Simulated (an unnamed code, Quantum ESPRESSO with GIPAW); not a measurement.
# From a field gradient to a quadrupolar line: 17O in BaO2

A plane-wave PAW calculation (PBEsol, the unnamed code) gives this electric field gradient, in 10²¹ V/m² and Cartesian axes, at one O site of BaO2 (atom 2; bound to OBa4; site symmetry m2m):

```
    -13.9750        0.0000        0.0000
      0.0000       27.3564        0.0000
      0.0000        0.0000      -13.3814
```

17O has spin 5/2, Q = -0.02558 barn and |γ|/2π = 5.7742 MHz/T. The cell is the Cmmm form of a database entry, atoms relaxed, static and at 0 K, with no spin-orbit coupling beside its heavy atoms. 

**Task.** Find C_Q, η_Q and ν_Q, and the shift and width of the central transition under fast MAS at 11.7 T and 16.4 T.

1. The tensor is symmetric and traceless. Its eigenvalues, ordered by size, are V_xx = -13.3814, V_yy = -13.9750 and V_zz = 27.3564.

2. η_Q = (V_xx − V_yy)/V_zz = 0.022.

3. C_Q = eQV_zz/h. One unit of 10²¹ V/m² with one barn gives 24.18 MHz, so C_Q = 24.18 × −0.02558 × 27.3564 = -16.921 MHz. A spectrum shows its size, not its sign.

4. ν_Q = 3C_Q/[2I(2I−1)] = 2.538 MHz in size, and P_Q = |C_Q|√(1 + η²/3) = 16.922 MHz.

5. The resonances lie at ν0 = 67.56 and 94.70 MHz, so ν_Q/ν0 is 0.038 at most and second order holds. The centre of gravity moves by δ_Q = −(3/40)(P_Q/ν0)² F × 10⁶ ppm, with F = [I(I+1) − 3/4]/[I²(2I−1)²] = 0.08: -376 ppm at 11.7 T and -192 ppm at 16.4 T.

6. Summing the second-order term over orientations gives a full width of 812 ppm (55 kHz) and 413 ppm (39 kHz). In ppm both fall as 1/B²: (11.7/16.4)² = 0.509. The spinning rate must pass the static width for this shape to show cleanly.

The run (unnamed code, SCF and fields at the nuclei, PBEsol, BaO2, 3 atoms, k-mesh 5×5×5, cutoff 420 eV) took 2.6 s on 2 threads of Arm Neoverse N1, shared host.

[Banner, clock, file and message-heading lines were taken out of the pw.x and gipaw.x logs.]

[Logs are printed without paths, hosts, clocks, repeated set-up lines and the standing remarks that a program may print on its own settings, such as how far it seeks lower states.]

[Hosts, paths, dates, database ids (printed as entryN), source tags and the programs' standing remarks are cut or masked in the printed files.]

[This study's Quantum ESPRESSO runs used a patched development version (8.0dev).]
